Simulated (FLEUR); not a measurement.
# CrCuO2: parallel and opposed starts, part 4 of 4

Aim: find out whether CrCuO2 carries moments, and which collinear order costs least.

FLEUR MaX-R8.1; PBE; all-electron FLAPW, Dirac cores, scalar-relativistic bands.

So far, largest spin moment in the muffin-tin sphere (μB): step 2 (order 1, typed as ferro ++) 2.84; step 3 (run 2 (antiferro q=(0,1/2,1/2) +-+-)) 2.75; step 4 (order 3, typed as antiferro q=(0,0,1/2) +-+-) 2.75; step 5 (run 4 (antiferro q=(1/2,1/2,1/2) +-+-)) 2.83.

## 8. Spin–orbit coupling, moments along [001]

Level of this step: PBE; all-electron FLAPW, Dirac cores, scalar-relativistic bands with spin-orbit coupling (FLEUR).

Spin–orbit coupling ties the spins to the lattice and lets orbital moments form.

A new self-consistent run of the start antiferro q=(0,1/2,1/2) +-+-, with the moments along z. The k list default-1 (kpts.xml, not shown) is a Γ-centred 8×4×8 mesh. The seed on Cu dies away in this run, so the pattern is judged on the other seeded atoms.

Input file inp.xml:

```
<?xml version="1.0" encoding="UTF-8" standalone="no"?>
<fleurInput fleurInputVersion="0.39">
   <comment>
      CrCuO2
   </comment>
   <calculationSetup>
      <cutoffs Kmax="4.4" Gmax="13.2" GmaxXC="13.2" numbands="234"/>
      <scfLoop itmax="90" minDistance="0.00002" maxIterBroyd="40" imix="Anderson" alpha="0.05" precondParam="0.7" spinf="2.0" sdNocoIR="T"/>
      <coreElectrons ctail="T" frcor="F" kcrel="0" coretail_lmax="0"/>
      <xcFunctional name="pbe" relativisticCorrections="F"/>
      <magnetism jspins="2"/>
      <soc l_soc="T" theta="0.0" phi="0.0" spav="F"/>
      <expertModes spex="0" secvar="F"/>
      <geometryOptimization l_f="F" forcealpha="1.0" forcemix="BFGS" epsdisp="0.00001" epsforce="0.00001"/>
      <ldaU l_linMix="F" mixParam="0.05" spinf="1.0"/>
   </calculationSetup>
   <cell>
      <bzIntegration valenceElectrons="74.0" mode="hist" fermiSmearingEnergy="0.00110248">
         <kPointListSelection listName="default-1"/>
         <xi:include xmlns:xi="http://www.w3.org/2001/XInclude" href="kpts.xml"> </xi:include>
      </bzIntegration>
      <xi:include xmlns:xi="http://www.w3.org/2001/XInclude" href="sym.xml"> </xi:include>
      <bulkLattice scale="1.0">
         <bravaisMatrix>
            <row-1>    2.8094558294428196     1.6220400793972072    10.7714389102200006</row-1>
            <row-2>   -5.6189116588856391     3.2440801587944144    21.5428778204400011</row-2>
            <row-3>   -2.8094558294428196    -1.6220400793972072    21.5428778204400011</row-3>
         </bravaisMatrix>
      </bulkLattice>
   </cell>
   <atomSpecies>
      <species name="Chromium (3.000" element="Cr" atomicNumber="24">
         <mtSphere radius="2.44" gridPoints="807" logIncrement="0.015"/>
         <atomicCutoffs lmax="10" lnonsphr="8"/>
         <electronConfig flipSpins="F">
            <coreConfig>(1s1/2) (2s1/2) (2p1/2) (2p3/2)</coreConfig>
            <valenceConfig>(3s1/2) (3p1/2) (3p3/2) (4s1/2) (3d3/2) (3d5/2)</valenceConfig>
            <stateOccupation state="(4s1/2)" spinUp="0.5" spinDown="0.5"/>
            <stateOccupation state="(3d3/2)" spinUp="1.0" spinDown="1.0"/>
            <stateOccupation state="(3d5/2)" spinUp="3.0" spinDown="0.0"/>
         </electronConfig>
         <energyParameters s="4" p="4" d="3" f="4"/>
         <lo type="SCLO" l="0" n="3" eDeriv="0"/>
         <lo type="SCLO" l="1" n="3" eDeriv="0"/>
      </species>
      <species name="Chromium (-3.000" element="Cr" atomicNumber="24">
         <mtSphere radius="2.44" gridPoints="807" logIncrement="0.015"/>
         <atomicCutoffs lmax="10" lnonsphr="8"/>
         <electronConfig flipSpins="F">
            <coreConfig>(1s1/2) (2s1/2) (2p1/2) (2p3/2)</coreConfig>
            <valenceConfig>(3s1/2) (3p1/2) (3p3/2) (4s1/2) (3d3/2) (3d5/2)</valenceConfig>
            <stateOccupation state="(4s1/2)" spinUp="0.5" spinDown="0.5"/>
            <stateOccupation state="(3d3/2)" spinUp="1.0" spinDown="1.0"/>
            <stateOccupation state="(3d5/2)" spinUp="0.0" spinDown="3.0"/>
         </electronConfig>
         <energyParameters s="4" p="4" d="3" f="4"/>
         <lo type="SCLO" l="0" n="3" eDeriv="0"/>
         <lo type="SCLO" l="1" n="3" eDeriv="0"/>
      </species>
      <species name="Copper (Cu1.001" element="Cu" atomicNumber="29">
         <mtSphere radius="2.17" gridPoints="717" logIncrement="0.017"/>
         <atomicCutoffs lmax="8" lnonsphr="6"/>
         <electronConfig flipSpins="F">
            <coreConfig>(1s1/2) (2s1/2) (2p1/2) (2p3/2) (3s1/2) (3p1/2) (3p3/2)</coreConfig>
            <valenceConfig>(4s1/2) (3d3/2) (3d5/2)</valenceConfig>
            <stateOccupation state="(4s1/2)" spinUp="1.0" spinDown="0.0"/>
         </electronConfig>
         <energyParameters s="4" p="4" d="3" f="4"/>
      </species>
      <species name="Copper (Cu-1.001" element="Cu" atomicNumber="29">
         <mtSphere radius="2.17" gridPoints="717" logIncrement="0.017"/>
         <atomicCutoffs lmax="8" lnonsphr="6"/>
         <electronConfig flipSpins="F">
            <coreConfig>(1s1/2) (2s1/2) (2p1/2) (2p3/2) (3s1/2) (3p1/2) (3p3/2)</coreConfig>
            <valenceConfig>(4s1/2) (3d3/2) (3d5/2)</valenceConfig>
            <stateOccupation state="(4s1/2)" spinUp="0.0" spinDown="1.0"/>
         </electronConfig>
         <energyParameters s="4" p="4" d="3" f="4"/>
      </species>
      <species name="Oxygen (O)" element="O" atomicNumber="8">
         <mtSphere radius="1.23" gridPoints="407" logIncrement="0.026"/>
         <atomicCutoffs lmax="6" lnonsphr="4"/>
         <electronConfig flipSpins="F">
            <coreConfig>(1s1/2)</coreConfig>
            <valenceConfig>(2s1/2) (2p1/2) (2p3/2)</valenceConfig>
            <stateOccupation state="(2p1/2)" spinUp="0.666667" spinDown="0.666667"/>
            <stateOccupation state="(2p3/2)" spinUp="1.333333" spinDown="1.333333"/>
         </electronConfig>
         <energyParameters s="2" p="2" d="3" f="4"/>
      </species>
   </atomSpecies>
   <atomGroups>
      <atomGroup species="Chromium (3.000">
         <relPos label="                   1">1.000/2.000 .0000000000 1.000/2.000</relPos>
         <force calculate="T" relaxXYZ="TTT"/>
      </atomGroup>
      <atomGroup species="Chromium (-3.000">
         <relPos label="                   2">1.000/2.000 1.000/2.000 1.000/2.000</relPos>
         <force calculate="T" relaxXYZ="TTT"/>
      </atomGroup>
      <atomGroup species="Copper (Cu1.001">
         <relPos label="                   3">.0000000000 .0000000000 .0000000000</relPos>
         <force calculate="T" relaxXYZ="TTT"/>
      </atomGroup>
      <atomGroup species="Copper (Cu-1.001">
         <relPos label="                   4">.0000000000 1.000/2.000 .0000000000</relPos>
         <force calculate="T" relaxXYZ="TTT"/>
      </atomGroup>
      <atomGroup species="Oxygen (O)">
         <relPos label="                   5">.1079200000 .0000000000 .1079200000</relPos>
         <relPos label="                   7">-.1079200000 .0000000000 -.1079200000</relPos>
         <force calculate="T" relaxXYZ="TTT"/>
      </atomGroup>
      <atomGroup species="Oxygen (O)">
         <relPos label="                   6">.1079200000 1.000/2.000 .1079200000</relPos>
         <relPos label="                   8">-.1079200000 1.000/2.000 -.1079200000</relPos>
         <force calculate="T" relaxXYZ="TTT"/>
      </atomGroup>
   </atomGroups>
   <output dos="F" band="F" slice="F">
      <bandDOS minEnergy="-.5*Htr" maxEnergy="0.5*Htr" sigma="0.015" storeEVData="T"/>
      <plotting iplot="0" polar="F">
         <plot TwoD="T" vec1="  1.0  0.0  0.0" vec2="  0.0  1.0  0.0" vec3="  0.0  0.0  1.0" zero="  0.0  0.0  0.0" file="plot"/>
      </plotting>
      <moessbauerParams electricFieldGradient="F" isomerShift="F" coreHyperfine="F" valenceHyperfine="F"/>
   </output>
</fleurInput>
```

Input file crystal.txt:

```
CrCuO2
&input film=F cartesian=F /
1.48670000000  0.85834664520  5.70000000000
-2.97340000000  1.71669329040  11.40000000000
-1.48670000000  -0.85834664520  11.40000000000
1.8897261246
1.0 1.0 1.0

8
24 0.50000000000  0.00000000000  0.50000000000 : 3.000
24 0.50000000000  0.50000000000  0.50000000000 : -3.000
29 0.00000000000  0.00000000000  0.00000000000 : 1.001
29 0.00000000000  0.50000000000  0.00000000000 : -1.001
8 0.10792000000  0.00000000000  0.10792000000
8 0.10792000000  0.50000000000  0.10792000000
8 0.89208000000  0.00000000000  0.89208000000
8 0.89208000000  0.50000000000  0.89208000000

&soc 0.0000000 0.0000000 /
&kpt div1=8 div2=4 div3=8 gamma=T /
```

Started as:

```bash
$ OMP_NUM_THREADS=1 inpgen -f crystal.txt > inpgen.log  # inp.xml is then edited as shown
$ OMP_NUM_THREADS=1 mpirun -n 4 fleur_MPI > fleur.log
```

Output:

```text
[banner, memory and clock lines left out]
Welcome to FLEUR        (www.flapw.de)
      MaX-Release 8.1          (www.max-centre.eu)

 ========== k-point set info ==========
 Selected k-point list: default-1
 k-point list type: mesh
 8 x 4 x 8
 Number of k points: 132

 [... set-up left out ...]
 Iteration:     1   Distance:      43.39264719 me/bohr^3
 Iteration:     2   Distance:      36.14723754 me/bohr^3
 Iteration:     3   Distance:      18.25259112 me/bohr^3
 Iteration:     4   Distance:      13.71465277 me/bohr^3
 Iteration:     5   Distance:      16.77927246 me/bohr^3
 Iteration:     6   Distance:       9.31814180 me/bohr^3
 Iteration:     7   Distance:       3.27531776 me/bohr^3
 Iteration:     8   Distance:       2.53701210 me/bohr^3
 Iteration:     9   Distance:       0.81277082 me/bohr^3
 Iteration:    10   Distance:       0.92261509 me/bohr^3
 Iteration:    11   Distance:       0.48903868 me/bohr^3
 Iteration:    12   Distance:       0.20070902 me/bohr^3
 Iteration:    13   Distance:       0.10411519 me/bohr^3
 Iteration:    14   Distance:       0.09643106 me/bohr^3
 Iteration:    15   Distance:       0.01536988 me/bohr^3
 Iteration:    16   Distance:       0.00589718 me/bohr^3
 Iteration:    17   Distance:       0.00181205 me/bohr^3
 Iteration:    18   Distance:       0.00082296 me/bohr^3
 Iteration:    19   Distance:       0.00027919 me/bohr^3
 Iteration:    20   Distance:       0.00005039 me/bohr^3
 Iteration:    21   Distance:       0.00006658 me/bohr^3
 Iteration:    22   Distance:       0.00001202 me/bohr^3

 ********************************************************************
 Run finished successfully
 Stop message:
   all done
 ********************************************************************

--- out.xml (last complete iteration) ---
<iteration numberForCurrentRun="   22" overallNumber="   22">
         [... left out ...]
         <bandgap value="1.4116638555" units="eV"/>
         <sumValenceSingleParticleEnergies value="-20.2668071085" units="Htr"/>
         <FermiEnergy value="0.2813723498" units="Htr"/>
         [... left out ...]
         <magneticMomentsInMTSpheres units="muBohr">
            <globalMagMoment atomType="1" vec="0.00000   0.00000   2.74532"/>
            <globalMagMoment atomType="2" vec="0.00000   0.00000  -2.74532"/>
            <globalMagMoment atomType="3" vec="0.00000   0.00000   0.00919"/>
            <globalMagMoment atomType="4" vec="0.00000   0.00000  -0.00919"/>
            <globalMagMoment atomType="5" vec="0.00000   0.00000   0.00231"/>
            <globalMagMoment atomType="6" vec="0.00000   0.00000  -0.00231"/>
         </magneticMomentsInMTSpheres>
         <orbitalMomentsInMTSpheres units="muBohr">
            <globalMagMoment atomType="1" vec="0.00146   0.00085  -0.03052"/>
            <globalMagMoment atomType="2" vec="-0.00146  -0.00085   0.03052"/>
            <globalMagMoment atomType="3" vec="0.00004   0.00002  -0.00016"/>
            <globalMagMoment atomType="4" vec="-0.00004  -0.00002   0.00016"/>
            <globalMagMoment atomType="5" vec="0.00030   0.00017  -0.00038"/>
            <globalMagMoment atomType="6" vec="-0.00030  -0.00017   0.00038"/>
         </orbitalMomentsInMTSpheres>
         [... left out ...]
         <totalEnergy value="    -5712.8694900278" units="Htr">
            <sumOfEigenvalues value="    -3265.8380726719">
               <coreElectrons value="-3245.5712655634"/>
               <valenceElectrons value="-20.2668071085"/>
            </sumOfEigenvalues>
         [... left out ...]
            <freeEnergy value="-5712.8694900278"/>
            <extrapolationTo0K value="-5712.8694900278"/>
         </totalEnergy>
         <densityConvergence units="me/bohr^3">
            <chargeDensity spin="1" distance="0.0000073676"/>
            <chargeDensity spin="2" distance="0.0000060859"/>
            <overallChargeDensity distance="0.0000120214"/>
            <spinDensity distance="0.0000061746"/>
         </densityConvergence>
      </iteration>
```

The job ended after 77 min (4 MPI ranks of Arm Neoverse N1, shared host; peak memory 2.7 GiB).

Spin moment in the muffin-tin sphere by atom:

```
atom  spin moment in the muffin-tin sphere (μB)
 Cr1                                       2.75
 Cr2                                      -2.75
 Cu3                                       0.01
 Cu4                                      -0.01
  O5                                       0.00
  O6                                       0.00
  O7                                       0.00
  O8                                       0.00
```

Numbers from this step:

* free energy: -155455.0983 eV
* program's band gap on this mesh (in a metal only a level spacing): 1.412 eV
* magnetization: 0 μB
* final state: antiferromagnetic
* orbital moment along the spin: -0.03052 μB

Orbital moment in the sphere, along the spin axis by atom:

```
atom  orbital moment in the sphere, along the spin axis (μB)
 Cr1                                                 -0.0305
 Cr2                                                  0.0305
 Cu3                                                 -0.0002
 Cu4                                                  0.0002
  O5                                                 -0.0004
  O6                                                  0.0004
  O7                                                 -0.0004
  O8                                                  0.0004
```

## 9. Summary of results

```yaml
lowest_state_found: antiferromagnetic (typed antiferro q=(0,1/2,1/2) +-+-)
largest_site_spin_moment: 2.75 μB
next_finished_state: antiferromagnetic, 0.133 meV a seeded atom higher
energy_gained_by_spin_polarisation: 680 meV a seeded atom
orbital_moment_on_the_atom_of_largest_spin_along_its_spin_spin_orbit_run: -0.0305 μB
```

**Reading.** The lowest state found is antiferromagnetic, reached from the start antiferro q=(0,1/2,1/2) +-+-, with moments up to 2.75 μB. The two lowest states lie so close that the mesh, the functional or spin–orbit coupling could swap them. Forming the largest moments gains far more than ordering them, so they should outlast the ordering temperature. On the atom of largest spin the orbital moment is almost quenched. Only 5 starts were tried; other patterns of signs, canted and longer-period orders were not.

[Logs and program files are shortened in this print: banners, set-up blocks, solver, clock and traceback lines can be left out without a mark of their own.]

[Logs are printed without paths, hosts, clocks, repeated set-up lines and the standing remarks that a program may print on its own settings, such as how far it seeks lower states.]

[Hosts, paths, dates, database ids (printed as entryN), source tags and the programs' standing remarks are cut or masked in the printed files.]

[Where a cell is said to come from a database of computed structures, the database is the Materials Project.]
